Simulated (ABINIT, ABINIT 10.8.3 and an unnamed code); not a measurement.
# Do two plane-wave codes agree on PNO (Cc)?

Wanted: a cross-check of GW on PNO (Cc) between programs and kinds of potentials.

Main program and level: ABINIT 10.8.3 and the unnamed code; LDA and many-body steps on it, plane waves.

## Step 1: Set-up

It takes space group Cc (No. 9, monoclinic). The conventional cell has a = 6.556 Å, b = 6.572 Å, c = 4.620 Å, α = 90.00°, β = 130.96°, γ = 90.00°. Nearest to P lie 2 N at 1.55 Å and 2 O at 1.60 Å. Nearest to N lie 2 P at 1.55 Å. Nearest to O lie 2 P at 1.60 Å. Farther neighbours and most contacts between anions are not listed.

The cell and positions are those that the Materials Project relaxed with its own functionals (PBE, PBE+U or r2SCAN), kept fixed.

## Step 2: Empty states on the mesh, 2×2×4 mesh, 150 bands

This step: ABINIT 10.8.3; DFT, LDA, plane waves, norm-conserving pseudopotentials.

The sums over transitions need many empty states on a uniform mesh; this step solves for them.

Input file run.abi:

```
acell 3*1.0 Angstrom
rprim 
  3.278002254000 -3.286113380400 0.000000000000
  3.278002254000 3.286113380400 0.000000000000
  -3.028551860300 0.000000000000 3.488865954800
ntypat 3
znucl 15 7 8
natom 6
typat 1 1 2 2 3 3
xred 
  0.730409600000 0.010313920000 0.000167090000
  0.010313920000 0.730409600000 0.500167090000
  0.742864730000 0.382544620000 0.249632690000
  0.382544620000 0.742864730000 0.749632690000
  0.883089610000 0.000777520000 0.750200220000
  0.000777520000 0.883089610000 0.250200220000
pp_dirpath "pseudos"
pseudos "P.upf, N.upf, O.upf"
ecut 36
ngkpt 2 2 4
nshiftk 1
shiftk 0 0 0
kptopt 1
chksymbreak 0
iscf -2
irdden 1
istwfk *1
nband 150
nbdbuf 12
tolwfr 1e-09
nstep 60
prtvol 0
indata_prefix "in"
outdata_prefix "out"
tmpdata_prefix "tmp"
```

Launch:

```console
OMP_NUM_THREADS=1 mpirun -n 4 abinit run.abi > log
```

Numbers of over 12 decimals in the logs are rounded to 6 here.

The program printed:

```text
.Version 10.8.3 of ABINIT. v10.8.2 released Aug 2026.

 Symmetries : space group Cc (#  9); Bravais mC (1-face-center monocl.)
[... echo of the input left out ...]
== DATASET  1 ==================================================================
-   mpi_nproc: 4, omp_nthreads: 1 (-1 if OMP is not activated)

--- !DatasetInfo
iteration_state: {dtset: 1, }
dimensions: {natom: 6, nkpt: 9, mband: 150, nsppol: 1, nspinor: 1, nspden: 1, mpw: 5252, }
cutoff_energies: {ecut:  36.0, pawecutdg:  -1.0, }
[...]
2.61169    2.61357    2.64988    2.65323    2.66884    2.68213    2.69809    2.70208
   2.72235    2.74374    2.76926    2.77112    2.79389    2.79885    2.84312    2.84834
   2.86835    2.87133    2.89522    2.90061    2.92729    2.93079
 prteigrs : prtvol=0 or 1, do not print more k-points.

== END DATASET(S) ==============================================================
================================================================================

 -outvars: echo values of variables after computation  --------
            nband         150
             nkpt           9
          spgroup           9
 [... the other variables as echoed above ...]

 Calculation completed.
```

Run time: 2.1 min. Hardware: 4 MPI ranks of Arm Neoverse N1, shared host; peak memory 0.4 GiB; 8.4 min of CPU time.

Numbers from this step:

```yaml
gap: 5.021 eV
k_of_the_valence_top: 0.5, 0.5, 0
k_of_the_conduction_bottom: 0, 0, 0
least_direct_gap: 5.560 eV
k_points_computed: 9
lowest_point_of_the_top_converged_band_above_the_valence_top: 72.5722 eV
```

On this mesh the gap is 5.021 eV.

The density comes from a self-consistent run that is not shown.

## Step 3: Screening, 2×2×4 mesh, 65 bands, screening to 114.3 eV

The RPA dielectric matrix is built and inverted for each q.

This step: RPA screening on LDA, plane waves, norm-conserving pseudopotentials.

Edit run.abi of step 2 so:

```diff
@@ -24,10 +24,11 @@
 chksymbreak 0
-iscf -2
-irdden 1
 istwfk *1
-nband 150
-nbdbuf 12
-tolwfr 1e-09
-nstep 60
-prtvol 0
+occopt 1
+irdwfk 1
+optdriver 3
+nband 65
+ecuteps 4.2
+inclvkb 2
+awtr 1
+symchi 1
 indata_prefix "in"
```

The program printed:

```text
.Version 10.8.3 of ABINIT. v10.8.2 released Aug 2026.

 Symmetries : space group Cc (#  9); Bravais mC (1-face-center monocl.)
[... echo of the input left out ...]
== DATASET  1 ==================================================================
-   mpi_nproc: 4, omp_nthreads: 1 (-1 if OMP is not activated)

--- !DatasetInfo
iteration_state: {dtset: 1, }
dimensions: {natom: 6, nkpt: 9, mband: 65, nsppol: 1, nspinor: 1, nspden: 1, mpw: 5252, }
cutoff_energies: {ecut:  36.0, pawecutdg:  -1.0, }
electrons: {nelect:   3.20000000E+01, charge:   0.00000000E+00, occopt:   1.00000000E+00, tsmear:   1.00000000E-02, }

 SCREENING: Calculation of the susceptibility and dielectric matrices

 Based on a program developped by R.W. Godby, V. Olevano, G. Onida, and L. Reining.
 Incorporated in ABINIT by V. Olevano, G.-M. Rignanese, and M. Torrent.
.Using double precision arithmetic ; gwpc =  8

[... cell and pseudopotentials left out ...]
--------------------------------------------------------------------------------

 ==== K-mesh for the wavefunctions ====
 Number of points in the irreducible wedge :     9
[... list of points left out ...]
 Together with  2 symmetry operations and time-reversal symmetry
 yields    16 points in the full Brillouin Zone.

 ==== Q-mesh for the screening function ====
 Number of points in the irreducible wedge :     9
[... list of points left out ...]
 Together with  2 symmetry operations and time-reversal symmetry
 yields    16 points in the full Brillouin Zone.

 setmesh: FFT mesh size selected  =    27x   27x   24
          total number of points  =        17496

 vcoul_init : cutoff-mode = AUXILIARY_FUNCTION
 q-points for optical limit:   1
     1)      0.000010    0.000020    0.000030

- screening: taking advantage of time-reversal symmetry
- Maximum band index for partially occupied states nbvw = 16
- Remaining bands to be divided among processors   nbcw = 49
- Number of bands treated by each node ~12

 Number of electrons calculated from density =   32.0000; Expected =   32.0000
 average of density, n =  0.063088
 r_s =    1.5583
 omega_plasma =   24.2287 [eV]

 calculating chi0 at frequencies [eV] :
  1    0.000000E+00    0.000000E+00
  2    0.000000E+00    2.422865E+01

--------------------------------------------------------------------------------
  q-point number  1        q = ( 0.000000, 0.000000, 0.000000) [r.l.u.]
--------------------------------------------------------------------------------
[... chi0 elements left out ...]
 For q-point:  0.000010 0.000020 0.000030
  dielectric constant =   3.2360
  dielectric constant without local fields =   3.5209

  Average fulfillment of the sum rule on Im[epsilon] for q-point    1 :     44.46  [%]
[... wings left out ...]
  q-point number  2        q = ( 0.500000, 0.000000, 0.000000) [r.l.u.]
--------------------------------------------------------------------------------
[... chi0 elements left out ...]
  Average fulfillment of the sum rule on Im[epsilon] for q-point    2 :     54.66  [%]

 [... 7 further q-points ...]
```

Run time: 28 s. Hardware: 4 MPI ranks; peak memory 0.76 GiB.

This step gave:

| Item | Value |
| --- | --- |
| ε∞ with local fields, on this mesh, along the program's q direction | 3.236 |
| the same without local fields | 3.521 |
| plasma frequency | 24.23 eV |
| plane waves in the screening matrix | 199 |

Local fields lower ε∞ by 8 %. On a Γ-centred mesh this coarse the value itself is usually too large, while a short band sum pulls it down.

## Step 4: ABINIT, norm-conserving, Godby-Needs plasmon pole

The self-energy is evaluated for the states that the input lists, and the levels follow from it, in one-shot runs by the linearised quasiparticle equation.

This step: G0W0 on LDA, plane waves, norm-conserving pseudopotentials.

Edit run.abi of step 3 so:

```diff
@@ -27,8 +27,17 @@
 irdwfk 1
-optdriver 3
+optdriver 4
 nband 65
+gwcalctyp 0
+ecutsigx 36
+symsigma 1
+nkptgw 2
+kptgw 
+  0.5000000000 0.5000000000 0.0000000000
+  0.0000000000 0.0000000000 0.0000000000
+bdgw 
+  15 18
+  15 18
 ecuteps 4.2
-inclvkb 2
-awtr 1
-symchi 1
+irdscr 1
+ppmodel 1
 indata_prefix "in"
```

The program printed:

```text
.Version 10.8.3 of ABINIT. v10.8.2 released Aug 2026.

 Symmetries : space group Cc (#  9); Bravais mC (1-face-center monocl.)
[... echo of the input left out ...]
== DATASET  1 ==================================================================
-   mpi_nproc: 4, omp_nthreads: 1 (-1 if OMP is not activated)

--- !DatasetInfo
iteration_state: {dtset: 1, }
dimensions: {natom: 6, nkpt: 9, mband: 65, nsppol: 1, nspinor: 1, nspden: 1, mpw: 5252, }
cutoff_energies: {ecut:  36.0, pawecutdg:  -1.0, }
electrons: {nelect:   3.20000000E+01, charge:   0.00000000E+00, occopt:   1.00000000E+00, tsmear:   1.00000000E-02, }

 SIGMA: Calculation of the GW corrections

 Based on a program developped by R.W. Godby, V. Olevano, G. Onida, and L. Reining.
 Incorporated in ABINIT by V. Olevano, G.-M. Rignanese, and M. Torrent.
.Using double precision arithmetic ; gwpc =  8

[... cell and pseudopotentials left out ...]
--------------------------------------------------------------------------------

 ==== K-mesh for the wavefunctions ====
 Number of points in the irreducible wedge :     9
[... list of points left out ...]
 Together with  2 symmetry operations and time-reversal symmetry
 yields    16 points in the full Brillouin Zone.

 ==== Q-mesh for screening function ====
 Number of points in the irreducible wedge :     9
[... list of points left out ...]
 Together with  2 symmetry operations and time-reversal symmetry
 yields    16 points in the full Brillouin Zone.

 vcoul_init : cutoff-mode = AUXILIARY_FUNCTION
 q-points for optical limit:   1
     1)      0.000010    0.000020    0.000030
 setmesh: FFT mesh size selected  =    45x   45x   36
          total number of points  =        72900

 Number of electrons calculated from density =   32.0000; Expected =   32.0000
 average of density, n =  0.063088
 r_s =    1.5583
 omega_plasma =   24.2287 [eV]

 === KS Band Gaps ===
  >>>> For spin  1
   Minimum direct gap =   5.5601 [eV], located at k-point      :   0.0000  0.0000  0.0000
   Fundamental gap    =   5.0215 [eV], Top of valence bands at :   0.5000  0.5000  0.0000
                                       Bottom of conduction at :   0.0000  0.0000  0.0000
 SIGMA fundamental parameters:
 PLASMON POLE MODEL  1
 number of plane-waves for SigmaX                 5209
 number of plane-waves for SigmaC and W            199
 number of plane-waves for wavefunctions          5209
 number of bands                                    65
 number of independent spin polarizations            1
 number of spinorial components                      1
 number of k-points in IBZ                           9
 number of q-points in IBZ                           9
 number of symmetry operations                       2
 number of k-points in BZ                           16
 number of q-points in BZ                           16
 number of frequencies for dSigma/dE                 9
 frequency step for dSigma/dE [eV]                0.25
 number of omega for Sigma on real axis              0
 max omega for Sigma on real axis  [eV]           0.00
 zcut for avoiding poles [eV]                     0.10

 EPSILON^-1 parameters (SCR file):
 dimension of the eps^-1 matrix on file            199
 dimension of the eps^-1 matrix used               199
 number of plane-waves for wavefunctions          5209
 number of bands                                    65
 number of q-points in IBZ                           9
 number of frequencies                               2
 number of real frequencies                          1
 number of imag frequencies                          1

 matrix elements of self-energy operator (all in [eV])

 Perturbative Calculation

--- !SelfEnergy_ee
iteration_state: {dtset: 1, }
kpoint     : [   0.500,    0.500,    0.000, ]
spin       : 1
KS_gap     :    5.743
QP_gap     :    8.101
Delta_QP_KS:    2.357
data: !SigmaeeData |
     Band     E0 <VxcDFT>   SigX SigC(E0)      Z dSigC/dE  Sig(E)    E-E0       E
       15   1.395 -16.439 -20.301   3.410   0.813  -0.230 -16.807  -0.368   1.027
       16   2.000 -17.206 -21.165   3.575   0.809  -0.235 -17.517  -0.311   1.689
       17   7.743 -13.690  -7.854  -3.394   0.838  -0.194 -11.644   2.046   9.789
       18   9.003 -13.272  -7.324  -3.531   0.836  -0.195 -11.250   2.023  11.026

--- !SelfEnergy_ee
iteration_state: {dtset: 1, }
kpoint     : [   0.000,    0.000,    0.000, ]
spin       : 1
KS_gap     :    5.560
QP_gap     :    7.854
Delta_QP_KS:    2.294
data: !SigmaeeData |
     Band     E0 <VxcDFT>   SigX SigC(E0)      Z dSigC/dE  Sig(E)    E-E0       E
       15   1.407 -16.901 -20.988   3.590   0.812  -0.232 -17.305  -0.404   1.004
       16   1.461 -16.630 -20.779   3.617   0.811  -0.234 -17.061  -0.431   1.030
       17   7.021 -12.331  -6.984  -3.144   0.846  -0.183 -10.468   1.863   8.884
       18   7.447 -12.883  -7.584  -3.332   0.846  -0.182 -11.218   1.666   9.113

== END DATASET(S) ==============================================================
================================================================================

 -outvars: echo values of variables after computation  --------
           etotal      0.0000000000E+00
            nband          65
             nkpt           9
          spgroup           9
 [... the other variables as echoed above ...]

 Calculation completed.
```

Wall time 9.1 s (4 MPI ranks); peak memory 0.64 GiB.

This step gave:

```yaml
g0w0_gap_on_the_points_computed: 7.195 eV
starting_gap_on_the_mesh: 5.021 eV
k_of_the_valence_top: 0.5, 0.5, 0
k_of_the_conduction_bottom: 0, 0, 0
z_at_the_valence_top: 0.809
z_at_the_conduction_bottom: 0.846
least_direct_g0w0_gap_on_the_computed_points: 7.854 eV
```

The gap on the mesh goes from 5.02 eV to 7.20 eV, a correction of +2.17 eV.

## Step 5: Screening, 2×2×4 mesh, 65 bands, screening to 114.3 eV

This step: RPA screening on LDA, plane waves, norm-conserving pseudopotentials.

Edit run.abi of step 4 so:

```diff
@@ -27,17 +27,14 @@
 irdwfk 1
-optdriver 4
+optdriver 3
 nband 65
-gwcalctyp 0
-ecutsigx 36
-symsigma 1
-nkptgw 2
-kptgw 
-  0.5000000000 0.5000000000 0.0000000000
-  0.0000000000 0.0000000000 0.0000000000
-bdgw 
-  15 18
-  15 18
 ecuteps 4.2
-irdscr 1
-ppmodel 1
+inclvkb 2
+awtr 1
+symchi 1
+gwcalctyp 2
+nfreqre 16
+freqremax 40 eV
+nfreqim 8
+spmeth 1
+nomegasf 120
 indata_prefix "in"
```

The program printed:

```text
.Version 10.8.3 of ABINIT. v10.8.2 released Aug 2026.

 Symmetries : space group Cc (#  9); Bravais mC (1-face-center monocl.)
[... echo of the input left out ...]
== DATASET  1 ==================================================================
-   mpi_nproc: 4, omp_nthreads: 1 (-1 if OMP is not activated)

--- !DatasetInfo
iteration_state: {dtset: 1, }
dimensions: {natom: 6, nkpt: 9, mband: 65, nsppol: 1, nspinor: 1, nspden: 1, mpw: 5252, }
cutoff_energies: {ecut:  36.0, pawecutdg:  -1.0, }
electrons: {nelect:   3.20000000E+01, charge:   0.00000000E+00, occopt:   1.00000000E+00, tsmear:   1.00000000E-02, }

 SCREENING: Calculation of the susceptibility and dielectric matrices

 Based on a program developped by R.W. Godby, V. Olevano, G. Onida, and L. Reining.
 Incorporated in ABINIT by V. Olevano, G.-M. Rignanese, and M. Torrent.
.Using double precision arithmetic ; gwpc =  8

[... cell and pseudopotentials left out ...]
--------------------------------------------------------------------------------

 ==== K-mesh for the wavefunctions ====
 Number of points in the irreducible wedge :     9
[... list of points left out ...]
 Together with  2 symmetry operations and time-reversal symmetry
 yields    16 points in the full Brillouin Zone.

 ==== Q-mesh for the screening function ====
 Number of points in the irreducible wedge :     9
[... list of points left out ...]
 Together with  2 symmetry operations and time-reversal symmetry
 yields    16 points in the full Brillouin Zone.

 setmesh: FFT mesh size selected  =    27x   27x   24
          total number of points  =        17496

 vcoul_init : cutoff-mode = AUXILIARY_FUNCTION
 q-points for optical limit:   1
     1)      0.000010    0.000020    0.000030

- screening: taking advantage of time-reversal symmetry
- Maximum band index for partially occupied states nbvw = 16
- Remaining bands to be divided among processors   nbcw = 49
- Number of bands treated by each node ~12

 Number of electrons calculated from density =   32.0000; Expected =   32.0000
 average of density, n =  0.063088
 r_s =    1.5583
 omega_plasma =   24.2287 [eV]

 calculating chi0 at frequencies [eV] :
  1    0.000000E+00    0.000000E+00
  2    2.666667E+00    0.000000E+00
  3    5.333333E+00    0.000000E+00
[...]
23    0.000000E+00    6.170616E+01
 24    0.000000E+00    8.688294E+01

--------------------------------------------------------------------------------
  q-point number  1        q = ( 0.000000, 0.000000, 0.000000) [r.l.u.]
--------------------------------------------------------------------------------
[... chi0 elements left out ...]
  [... further frequencies ...]

 No. of calculated frequencies >  15, stop printing
 For q-point:  0.000010 0.000020 0.000030
  dielectric constant =   3.2378
  dielectric constant without local fields =   3.5232

  Average fulfillment of the sum rule on Im[epsilon] for q-point    1 :     44.46  [%]
[... wings left out ...]
  q-point number  2        q = ( 0.500000, 0.000000, 0.000000) [r.l.u.]
--------------------------------------------------------------------------------
[... chi0 elements left out ...]
  [... further frequencies ...]

 No. of calculated frequencies >  15, stop printing
  Average fulfillment of the sum rule on Im[epsilon] for q-point    2 :     54.66  [%]

 [... 7 further q-points ...]
```

Wall time 35 s (4 MPI ranks); peak memory 1.1 GiB; 2.3 min of CPU time.

This step gave:

```yaml
eps_infinity_with_local_fields_on_this_mesh_along_the_program_s_q_direction: 3.238
the_same_without_local_fields: 3.523
plasma_frequency: 24.23 eV
plane_waves_in_the_screening_matrix: 199
```

(Continued in part 2 of 3.)

[Paths, hosts, dates, memory and timing lines, banners, echoed tables and standing remarks are left out of the program output.]

[Logs are printed without paths, hosts, clocks, repeated set-up lines and the standing remarks that a program may print on its own settings, such as how far it seeks lower states.]

[Runs of the session that timed out or met a known fault of the program may be left out.]

[Hosts, paths, dates, database ids (printed as entryN), source tags and the programs' standing remarks are cut or masked in the printed files.]

[G0W0 gaps are taken among the corrected bands and points alone; a level outside them can change the order at an edge.]

[Where the unnamed code stands beside ABINIT at settings called matched, ABINIT's density can come from a denser mesh and the files from another edition; pairs whose starting gaps differed by over 0.03 eV were left out, so agreement reads better than it is.]
